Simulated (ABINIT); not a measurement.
## Quasiparticle gap of BiOBr (P4/nmm) in ABINIT

Aim: the G0W0 gap of BiOBr (P4/nmm) on PBEsol with spin-orbit coupling, step by step.

Main program and level: ABINIT 10.8.3; PBEsol and many-body steps on it, plane waves.

The database entry behind the starting cell differs from later determinations by our own check (0.1 to 0.3 % short, probably kX units), so it need not match the best structure at ambient conditions.

## (1) The structure

The structure is tetragonal, space group P4/nmm (No. 129). Conventional cell: a = 3.916 Å, b = 3.916 Å, c = 8.077 Å, α = 90.00°, β = 90.00°, γ = 90.00°. Nearest to Bi lie 4 O at 2.32 Å and 4 Br at 3.18 Å. Br has 4 Bi at 3.18 Å nearest. O has 4 Bi at 2.32 Å nearest. Farther neighbours and most contacts between anions are not listed.

As a file:

```cif
data_structure
_symmetry_space_group_name_H-M 'P 1'
_symmetry_Int_Tables_number 1
_cell_length_a 3.9160
_cell_length_b 3.9160
_cell_length_c 8.0770
_cell_angle_alpha 90.000
_cell_angle_beta 90.000
_cell_angle_gamma 90.000
_cell_volume 123.86
loop_
_atom_site_label
_atom_site_type_symbol
_atom_site_fract_x
_atom_site_fract_y
_atom_site_fract_z
_atom_site_occupancy
Bi1 Bi 0.00000 0.50000 0.15400 1
Bi2 Bi 0.50000 0.00000 0.84600 1
Br3 Br 0.00000 0.50000 0.65300 1
Br4 Br 0.50000 0.00000 0.34700 1
O5 O 0.00000 0.00000 0.00000 1
O6 O 0.50000 0.50000 0.00000 1
```

The cell and positions come from the Crystallography Open Database and are kept as given unless a step says otherwise.

## (2) Ground state

This step: ABINIT 10.8.3; DFT, PBEsol with spin-orbit coupling, plane waves, norm-conserving pseudopotentials.

The ground-state density comes first.

run.abi reads:

```
acell 3*1.0 Angstrom
rprim 
  3.916000000000 0.000000000000 0.000000000000
  0.000000000000 3.916000000000 0.000000000000
  0.000000000000 0.000000000000 8.077000000000
ntypat 3
znucl 83 35 8
natom 6
typat 1 1 2 2 3 3
xred 
  0.000000000000 0.500000000000 0.154000000000
  0.500000000000 0.000000000000 0.846000000000
  0.000000000000 0.500000000000 0.653000000000
  0.500000000000 0.000000000000 0.347000000000
  0.000000000000 0.000000000000 0.000000000000
  0.500000000000 0.500000000000 0.000000000000
pp_dirpath "pseudos"
pseudos "Bi.upf, Br.upf, O.upf"
ecut 42
nspinor 2
ngkpt 4 4 2
nshiftk 1
shiftk 0 0 0
kptopt 1
chksymbreak 0
nband 106
occopt 1
tolvrs 1e-08
nstep 60
prtwf 0
optforces 0
optstress 0
indata_prefix "in"
outdata_prefix "out"
tmpdata_prefix "tmp"
```

Started as:

```console
$ OMP_NUM_THREADS=1 mpirun -n 4 abinit run.abi > log
```

Numbers of over 12 decimals in the logs are rounded to 6 here.

Output:

```text
.Version 10.8.3 of ABINIT. v10.8.2 released Aug 2026.

 Symmetries : space group P4/n m m (#129); Bravais tP (primitive tetrag.)
================================================================================
 Values of the parameters that define the memory need of the present run
     intxc =       0    ionmov =       0      iscf =       7    lmnmax =      18
     lnmax =      18     mgfft =      90  mpssoang =       5    mqgrid =    4453
     natom =       6  nloc_mem =       1    nspden =       1   nspinor =       2
    nsppol =       1      nsym =      16    n1xccc =    2501    ntypat =       3
    occopt =       1   xclevel =       2
-    mband =         106        mffmem =           1         mkmem =           3
       mpw =       10904          nfft =      182250          nkpt =          12
================================================================================
  Rough estimation (10% accuracy) of disk space for files :
================================================================================

--------------------------------------------------------------------------------
------------- Echo of variables that govern the present computation ------------
--------------------------------------------------------------------------------
 -outvars: echo values of preprocessed input variables --------
            acell      1.8897261259E+00  1.8897261259E+00  1.8897261259E+00 Bohr

      chksymbreak           0
             ecut      4.20000000E+01 Hartree
-          fftalg         312

              ixc     -116133
              kpt      0.00000000E+00  0.00000000E+00  0.00000000E+00
                       2.50000000E-01  0.00000000E+00  0.00000000E+00
                       5.00000000E-01  0.00000000E+00  0.00000000E+00
                       2.50000000E-01  2.50000000E-01  0.00000000E+00
                       5.00000000E-01  2.50000000E-01  0.00000000E+00
                       5.00000000E-01  5.00000000E-01  0.00000000E+00
                       0.00000000E+00  0.00000000E+00  5.00000000E-01
                       2.50000000E-01  0.00000000E+00  5.00000000E-01
                       5.00000000E-01  0.00000000E+00  5.00000000E-01
                       2.50000000E-01  2.50000000E-01  5.00000000E-01
                       5.00000000E-01  2.50000000E-01  5.00000000E-01
[...]
kptrlatt        4    0    0      0    4    0      0    0    2
          kptrlen      2.96006700E+01
P           mkmem           3
            natom           6
            nband         106
            ngfft          45      45      90
             nkpt          12
          nspinor           2
            nstep          60
             nsym          16
           ntypat           3
              occ      1.000000  1.000000  1.000000  1.000000  1.000000  1.000000
                       1.000000  1.000000  1.000000  1.000000  1.000000  1.000000
                       1.000000  1.000000  1.000000  1.000000  1.000000  1.000000
                       1.000000  1.000000  1.000000  1.000000  1.000000  1.000000
                       1.000000  1.000000  1.000000  1.000000  1.000000  1.000000
                       1.000000  1.000000  1.000000  1.000000  1.000000  1.000000
                       1.000000  1.000000  1.000000  1.000000  1.000000  1.000000
                       1.000000  1.000000  1.000000  1.000000  1.000000  1.000000
                       1.000000  1.000000  1.000000  1.000000  1.000000  1.000000
   [... 7 further rows ...]
                       0.000000  0.000000  0.000000  0.000000  0.000000  0.000000
                       0.000000  0.000000  0.000000  0.000000
        optforces           0
        optstress           0
            prtwf           0
            rprim      3.9160000000E+00  0.0000000000E+00  0.0000000000E+00
[...]
spgroup         129

           tolvrs      1.00000000E-08

             xred      0.0000000000E+00  5.0000000000E-01  1.5400000000E-01
[...]
znucl       83.00000   35.00000    8.00000

================================================================================

 chkinp: Checking input parameters for consistency.

================================================================================
== DATASET  1 ==================================================================
-   mpi_nproc: 4, omp_nthreads: 1 (-1 if OMP is not activated)

--- !DatasetInfo
iteration_state: {dtset: 1, }
dimensions: {natom: 6, nkpt: 12, mband: 106, nsppol: 1, nspinor: 2, nspden: 1, mpw: 10904, }
cutoff_energies: {ecut:  42.0, pawecutdg:  -1.0, }
electrons: {nelect:   9.20000000E+01, charge:   0.00000000E+00, occopt:   1.00000000E+00, tsmear:   1.00000000E-02, }

 Real(R)+Recip(G) space primitive vectors, cartesian coordinates (Bohr,Bohr^-1):
 R(1)=  7.4001675  0.0000000  0.0000000  G(1)=  0.1351321  0.0000000  0.0000000
 R(2)=  0.0000000  7.4001675  0.0000000  G(2)=  0.0000000  0.1351321  0.0000000
 R(3)=  0.0000000  0.0000000 15.2633179  G(3)=  0.0000000  0.0000000  0.0655166
 Unit cell volume ucvol=  8.3585713E+02 bohr^3
 Angles (23,13,12)=  9.00000000E+01  9.00000000E+01  9.00000000E+01 degrees

 getcut: wavevector=  0.0000  0.0000  0.0000  ngfft=  45  45  90
         ecut(hartree)=     42.000   => boxcut(ratio)=   2.02117

[...]
spin-orbit 2   -0.000426    0.000283
 pspatm: atomic psp has been read  and splines computed

   1.21697075E+04                                ecore*ucvol(ha*bohr**3)
--------------------------------------------------------------------------------

_setup2: Arith. and geom. avg. npw (full set) are   10859.406   10859.385

================================================================================

--- !BeginCycle
iteration_state: {dtset: 1, }
solver: {iscf: 7, nstep: 60, nline: 4, wfoptalg: 0, }
tolerances: {tolvrs: 1.00E-08, }

     iter   Etot(hartree)      deltaE(h)  residm     vres2
 ETOT  1  -767.33951349819    -7.673E+02 8.139E-01 8.932E+02
 ETOT  2  -768.04434106973    -7.048E-01 2.839E-02 2.545E+03
 ETOT  3  -768.32349584520    -2.792E-01 6.265E-03 8.108E+02
 ETOT  4  -768.37446202396    -5.097E-02 4.549E-03 1.160E+02
 ETOT  5  -768.38126343709    -6.801E-03 1.561E-03 8.816E+00
 ETOT  6  -768.38181385243    -5.504E-04 2.007E-03 1.055E-01
 ETOT  7  -768.38181445120    -5.988E-07 1.102E-03 5.806E-02
 ETOT  8  -768.38181728956    -2.838E-06 5.428E-04 2.786E-04
 ETOT  9  -768.38181728635     3.211E-09 4.979E-04 2.155E-04
 ETOT 10  -768.38181729717    -1.083E-08 1.507E-04 9.142E-07
 ETOT 11  -768.38181729723    -5.855E-11 2.029E-04 4.797E-08
 ETOT 12  -768.38181729723    -1.251E-12 8.307E-05 2.456E-09

 At SCF step   12       vres2   =  2.46E-09 < tolvrs=  1.00E-08 =>converged.

--- !ResultsGS
iteration_state: {dtset: 1, }
comment   : Summary of ground state results
lattice_vectors:
- [  7.4001675,   0.0000000,   0.0000000, ]
- [  0.0000000,   7.4001675,   0.0000000, ]
- [  0.0000000,   0.0000000,  15.2633179, ]
lattice_lengths: [   7.40017,    7.40017,   15.26332, ]
lattice_angles: [ 90.000,  90.000,  90.000, ] # degrees, (23, 13, 12)
lattice_volume:   8.3585713E+02
convergence: {deltae: -1.251E-12, res2:  2.456E-09, residm:  8.307E-05, diffor:  0.000E+00, }
etotal    :  -7.68381817E+02
entropy   :   0.00000000E+00
fermie    :   1.93301579E-01
cartesian_stress_tensor: null
pressure_GPa: null
xred      :
- [  0.0000E+00,   5.0000E-01,   1.5400E-01, Bi]
- [  5.0000E-01,   0.0000E+00,   8.4600E-01, Bi]
- [  0.0000E+00,   5.0000E-01,   6.5300E-01, Br]
- [  5.0000E-01,   0.0000E+00,   3.4700E-01, Br]
- [  0.0000E+00,   0.0000E+00,   0.0000E+00,  O]
- [  5.0000E-01,   5.0000E-01,   0.0000E+00,  O]
cartesian_forces: null
force_length_stats: {min: null, max: null, mean: null, }

 Integrated electronic density in atomic spheres:
 ------------------------------------------------
 Atom  Sphere_radius  Integrated_density
[...]
================================================================================

 ----iterations are completed or convergence reached----

 Mean square residual over all n,k,spin=   34.986E-08; max=  83.066E-06
 reduced coordinates (array xred) for    6 atoms
[...]
0.500000000000      0.000000000000      0.846000000000
       0.000000000000      0.500000000000      0.653000000000
       0.500000000000      0.000000000000      0.347000000000
       0.000000000000      0.000000000000      0.000000000000
       0.500000000000      0.500000000000      0.000000000000
 rms dE/dt=  0.0000E+00; max dE/dt=  0.0000E+00; dE/dt below (all hartree)
    1       0.000000000000      0.000000000000      0.000000000000
    2       0.000000000000      0.000000000000      0.000000000000
    3       0.000000000000      0.000000000000      0.000000000000
    4       0.000000000000      0.000000000000      0.000000000000
    5       0.000000000000      0.000000000000      0.000000000000
    6       0.000000000000      0.000000000000      0.000000000000

 cartesian coordinates (angstrom) at end:
    1      0.000000     1.958000     1.243858
    2      1.958000     0.000000     6.833142
    3      0.000000     1.958000     5.274281
    4      1.958000     0.000000     2.802719
    5      0.000000     0.000000     0.000000
    6      1.958000     1.958000     0.000000
 length scales=  1.889726125908  1.889726125908  1.889726125908 bohr
              =  1.000000000000  1.000000000000  1.000000000000 angstroms
 prteigrs : about to open file out_EIG
 Fermi (or HOMO) energy (hartree) =   0.19330   Average Vxc (hartree)=  -0.39692
 Eigenvalues (hartree) for nkpt=  12  k points:
 kpt#   1, nband=106, wtk=  0.03125, kpt=  0.0000  0.0000  0.0000 (reduced coord)
  -5.38666   -5.38666   -5.38666   -5.38666   -3.79212   -3.79212   -3.79212   -3.79212
  -2.88362   -2.88362   -2.88360   -2.88360   -2.88329   -2.88329   -2.88328   -2.88328
  -2.00408   -2.00408   -2.00408   -2.00408   -2.00329   -2.00329   -2.00329   -2.00329
  -1.96438   -1.96438   -1.96438   -1.96438   -1.96370   -1.96370   -1.96369   -1.96369
  -1.96336   -1.96336   -1.96336   -1.96336   -0.66856   -0.66856   -0.66750   -0.66750
  -0.66710   -0.66710   -0.66661   -0.66661   -0.56452   -0.56452   -0.55890   -0.55890
  -0.55768   -0.55768   -0.55723   -0.55723   -0.55711   -0.55711   -0.55540   -0.55540
  -0.49023   -0.49023   -0.39526   -0.39526   -0.30721   -0.30721   -0.29883   -0.29883
  -0.15336   -0.15336   -0.06798   -0.06798    0.00730    0.00730    0.02431    0.02431
   0.11320    0.11320    0.12073    0.12073    0.12942    0.12942    0.13088    0.13088
   0.15020    0.15020    0.15257    0.15257    0.15756    0.15756    0.16247    0.16247
   0.17349    0.17349    0.17557    0.17557    0.26926    0.26926    0.28743    0.28743
   0.36752    0.36752    0.40377    0.40377    0.41135    0.41135    0.44540    0.44540
   0.46318    0.46323
 prteigrs : prtvol=0 or 1, do not print more k-points.

--- !EnergyTerms
iteration_state     : {dtset: 1, }
comment             : Components of total free energy in Hartree
kinetic             :  3.10899071032040E+02
hartree             :  2.29451018532273E+02
xc                  : -1.23432218388746E+02
Ewald energy        : -4.12808723090641E+02
psp_core            :  1.45595546059003E+01
local_psp           : -6.97296811803541E+02
non_local_psp       : -8.97537081845192E+01
total_energy        : -7.68381817297232E+02
total_energy_eV     : -2.09087344148638E+04
band_energy         : -1.12096699537553E+02

== END DATASET(S) ==============================================================
================================================================================

 -outvars: echo values of variables after computation  --------
           etotal     -7.6838181730E+02
            nband         106
             nkpt          12
          spgroup         129
 [... the other variables as echoed above ...]

 Calculation completed.
```

It took 12 min on 4 MPI ranks of Arm Neoverse V1, shared host; peak memory 0.88 GiB.

Numbers from this step:

- total energy: -20908.7344 eV
- gap: 1.900 eV
- k of the valence top: 0.5, 0, 0.5
- k of the conduction bottom: 0, 0, 0.5
- least direct gap: 1.902 eV

The gap is indirect, with the least direct gap 0.002 eV higher.

## (3) Empty states on the mesh, 4×4×2 mesh, 244 bands

The sums over transitions need many empty states on a uniform mesh; this step solves for them.

run.abi, as its differences from that of step 2:

```diff
@@ -25,9 +25,10 @@
 chksymbreak 0
-nband 106
-occopt 1
-tolvrs 1e-08
+iscf -2
+irdden 1
+istwfk *1
+nband 244
+nbdbuf 22
+tolwfr 1e-09
 nstep 60
-prtwf 0
-optforces 0
-optstress 0
+prtvol 0
 indata_prefix "in"
```

Output:

```text
.Version 10.8.3 of ABINIT. v10.8.2 released Aug 2026.

 Symmetries : space group P4/n m m (#129); Bravais tP (primitive tetrag.)
[... echo of the input left out ...]
== DATASET  1 ==================================================================
-   mpi_nproc: 4, omp_nthreads: 1 (-1 if OMP is not activated)

--- !DatasetInfo
iteration_state: {dtset: 1, }
dimensions: {natom: 6, nkpt: 12, mband: 244, nsppol: 1, nspinor: 2, nspden: 1, mpw: 10904, }
cutoff_energies: {ecut:  42.0, pawecutdg:  -1.0, }
electrons: {nelect:   9.20000000E+01, charge:   0.00000000E+00, occopt:   1.00000000E+00, tsmear:   1.00000000E-02, }

 Real(R)+Recip(G) space primitive vectors, cartesian coordinates (Bohr,Bohr^-1):
 R(1)=  7.4001675  0.0000000  0.0000000  G(1)=  0.1351321  0.0000000  0.0000000
 R(2)=  0.0000000  7.4001675  0.0000000  G(2)=  0.0000000  0.1351321  0.0000000
 R(3)=  0.0000000  0.0000000 15.2633179  G(3)=  0.0000000  0.0000000  0.0655166
 Unit cell volume ucvol=  8.3585713E+02 bohr^3
 Angles (23,13,12)=  9.00000000E+01  9.00000000E+01  9.00000000E+01 degrees

 getcut: wavevector=  0.0000  0.0000  0.0000  ngfft=  45  45  90
         ecut(hartree)=     42.000   => boxcut(ratio)=   2.02117

--- Pseudopotential description ------------------------------------------------
- Bi Generated using ONCVPSP code by D. R. Hamann
- 83.00000  23.00000  180509                  znucl, zion, pspdat
12 -116133 2 -1 1562                          pspcod,pspxc,lmax,lloc,mmax
     nproj     2     4     4     0
     spin-orbit psp
        nprojso     4     4     0
  pspatm : epsatm=   28.43214786
         --- l  ekb(1:nproj) -->
             0    2.317727   17.039982
             1    7.603736    1.410970    0.035970    0.005566
             2    3.381590    0.422128    0.001366    0.000391
  spin-orbit 1   -1.877704    1.431209    0.093101   -0.034338
  spin-orbit 2    0.200377   -0.047349    0.020750   -0.001721
 pspatm: atomic psp has been read  and splines computed

- Br Generated using ONCVPSP code by D. R. Hamann
- 35.00000  17.00000  180509                  znucl, zion, pspdat
12 -116133 2 -1 1110                          pspcod,pspxc,lmax,lloc,mmax
     nproj     2     3     2     0
     spin-orbit psp
        nprojso     4     3     0
  pspatm : epsatm=   31.50389662
         --- l  ekb(1:nproj) -->
             0    0.904722    8.531542
             1    5.590547    1.009592    0.011900
             2   -8.972826   -4.023659
  spin-orbit 1    0.454959   -0.256940    0.061748   -0.000672
  spin-orbit 2    0.018238    0.011861   -0.000061
 pspatm: atomic psp has been read  and splines computed

- O Generated using ONCVPSP code by D. R. Hamann
-  8.00000   6.00000  180509                  znucl, zion, pspdat
12 -116133 2 -1 936                           pspcod,pspxc,lmax,lloc,mmax
     nproj     2     2     2     0
     spin-orbit psp
        nprojso     2     2     0
[...]
3.72E-10  4.68E-10  3.48E-10  4.69E-10  2.21E-10  9.87E-10  2.09E-10  2.98E-10
  2.83E-10  5.44E-10  3.70E-10  6.14E-10  4.63E-10  7.41E-10  4.72E-10  7.44E-10
  2.27E-10  4.09E-10  2.06E-10  3.35E-10  3.04E-10  3.56E-10  2.09E-10  2.93E-10
[...]
7.17E-05  2.78E-04  2.55E-04  2.78E-03
 -5.3867E+00 -5.3867E+00 -5.3867E+00 -5.3867E+00 -3.7921E+00 -3.7921E+00
 -3.7921E+00 -3.7921E+00 -2.8836E+00 -2.8836E+00 -2.8836E+00 -2.8836E+00
 -2.8833E+00 -2.8833E+00 -2.8833E+00 -2.8833E+00 -2.0041E+00 -2.0041E+00
[...]
1.4879E+00  1.4879E+00  1.4915E+00  1.4915E+00  1.5050E+00  1.5050E+00
  1.5087E+00  1.5087E+00  1.5089E+00  1.5089E+00  1.5174E+00  1.5174E+00
  1.5670E+00  1.5757E+00  1.5772E+00  1.5818E+00
 prteigrs : prtvol=0 or 1, do not print more k-points.

--- !ResultsGS
iteration_state: {dtset: 1, }
comment   : Summary of ground state results
lattice_vectors:
- [  7.4001675,   0.0000000,   0.0000000, ]
- [  0.0000000,   7.4001675,   0.0000000, ]
- [  0.0000000,   0.0000000,  15.2633179, ]
lattice_lengths: [   7.40017,    7.40017,   15.26332, ]
lattice_angles: [ 90.000,  90.000,  90.000, ] # degrees, (23, 13, 12)
lattice_volume:   8.3585713E+02
convergence: {deltae:  0.000E+00, res2:  0.000E+00, residm:  9.990E-10, diffor:  0.000E+00, }
etotal    :  -7.68381817E+02
entropy   :   0.00000000E+00
fermie    :   1.93301579E-01
cartesian_stress_tensor: null
pressure_GPa: null
xred      :
- [  0.0000E+00,   5.0000E-01,   1.5400E-01, Bi]
- [  5.0000E-01,   0.0000E+00,   8.4600E-01, Bi]
- [  0.0000E+00,   5.0000E-01,   6.5300E-01, Br]
- [  5.0000E-01,   0.0000E+00,   3.4700E-01, Br]
- [  0.0000E+00,   0.0000E+00,   0.0000E+00,  O]
- [  5.0000E-01,   5.0000E-01,   0.0000E+00,  O]
cartesian_forces: null
force_length_stats: {min: null, max: null, mean: null, }

 Integrated electronic density in atomic spheres:
 ------------------------------------------------
 Atom  Sphere_radius  Integrated_density
[...]
================================================================================

 ----iterations are completed or convergence reached----

 Mean square residual over all n,k,spin=   50.239E-11; max=  99.897E-11
 reduced coordinates (array xred) for    6 atoms
[...]
0.000000000000      0.000000000000      0.000000000000
       0.500000000000      0.500000000000      0.000000000000

 cartesian coordinates (angstrom) at end:
[...]
6      1.958000     1.958000     0.000000
 length scales=  1.889726125908  1.889726125908  1.889726125908 bohr
              =  1.000000000000  1.000000000000  1.000000000000 angstroms
 prteigrs : about to open file out_EIG
 Eigenvalues (hartree) for nkpt=  12  k points:
 kpt#   1, nband=244, wtk=  0.03125, kpt=  0.0000  0.0000  0.0000 (reduced coord)
[...]
1.40233    1.40233    1.48039    1.48039    1.48793    1.48793    1.49147    1.49147
   1.50498    1.50499    1.50866    1.50866    1.50892    1.50893    1.51740    1.51741
   1.56695    1.57573    1.57723    1.58176
 prteigrs : prtvol=0 or 1, do not print more k-points.

== END DATASET(S) ==============================================================
================================================================================

 -outvars: echo values of variables after computation  --------
            nband         244
             nkpt          12
          spgroup         129
 [... the other variables as echoed above ...]

 Calculation completed.
```

It took 20 min on 4 MPI ranks; peak memory 1.4 GiB; 80 min of CPU time.

This step gave:

| Item | Value |
| --- | --- |
| gap | 1.900 eV |
| k of the valence top | 0.5, 0, 0.5 |
| k of the conduction bottom | 0, 0, 0.5 |
| least direct gap | 1.902 eV |
| k points computed | 12 |
| lowest point of the top converged band, above the valence top | 31.73 eV |

On this mesh the gap is 1.900 eV.

[end of part 1 of 2]

[Paths, hosts, dates, memory and timing lines, banners, echoed tables and standing remarks are left out of the program output.]

[Logs are printed without paths, hosts, clocks, repeated set-up lines and the standing remarks that a program may print on its own settings, such as how far it seeks lower states.]

[Runs of the session that timed out or met a known fault of the program may be left out.]

[Hosts, paths, dates, database ids (printed as entryN), source tags and the programs' standing remarks are cut or masked in the printed files.]

[G0W0 gaps are taken among the corrected bands and points alone; a level outside them can change the order at an edge.]

[Where the unnamed code stands beside ABINIT at settings called matched, ABINIT's density can come from a denser mesh and the files from another edition; pairs whose starting gaps differed by over 0.03 eV were left out, so agreement reads better than it is.]
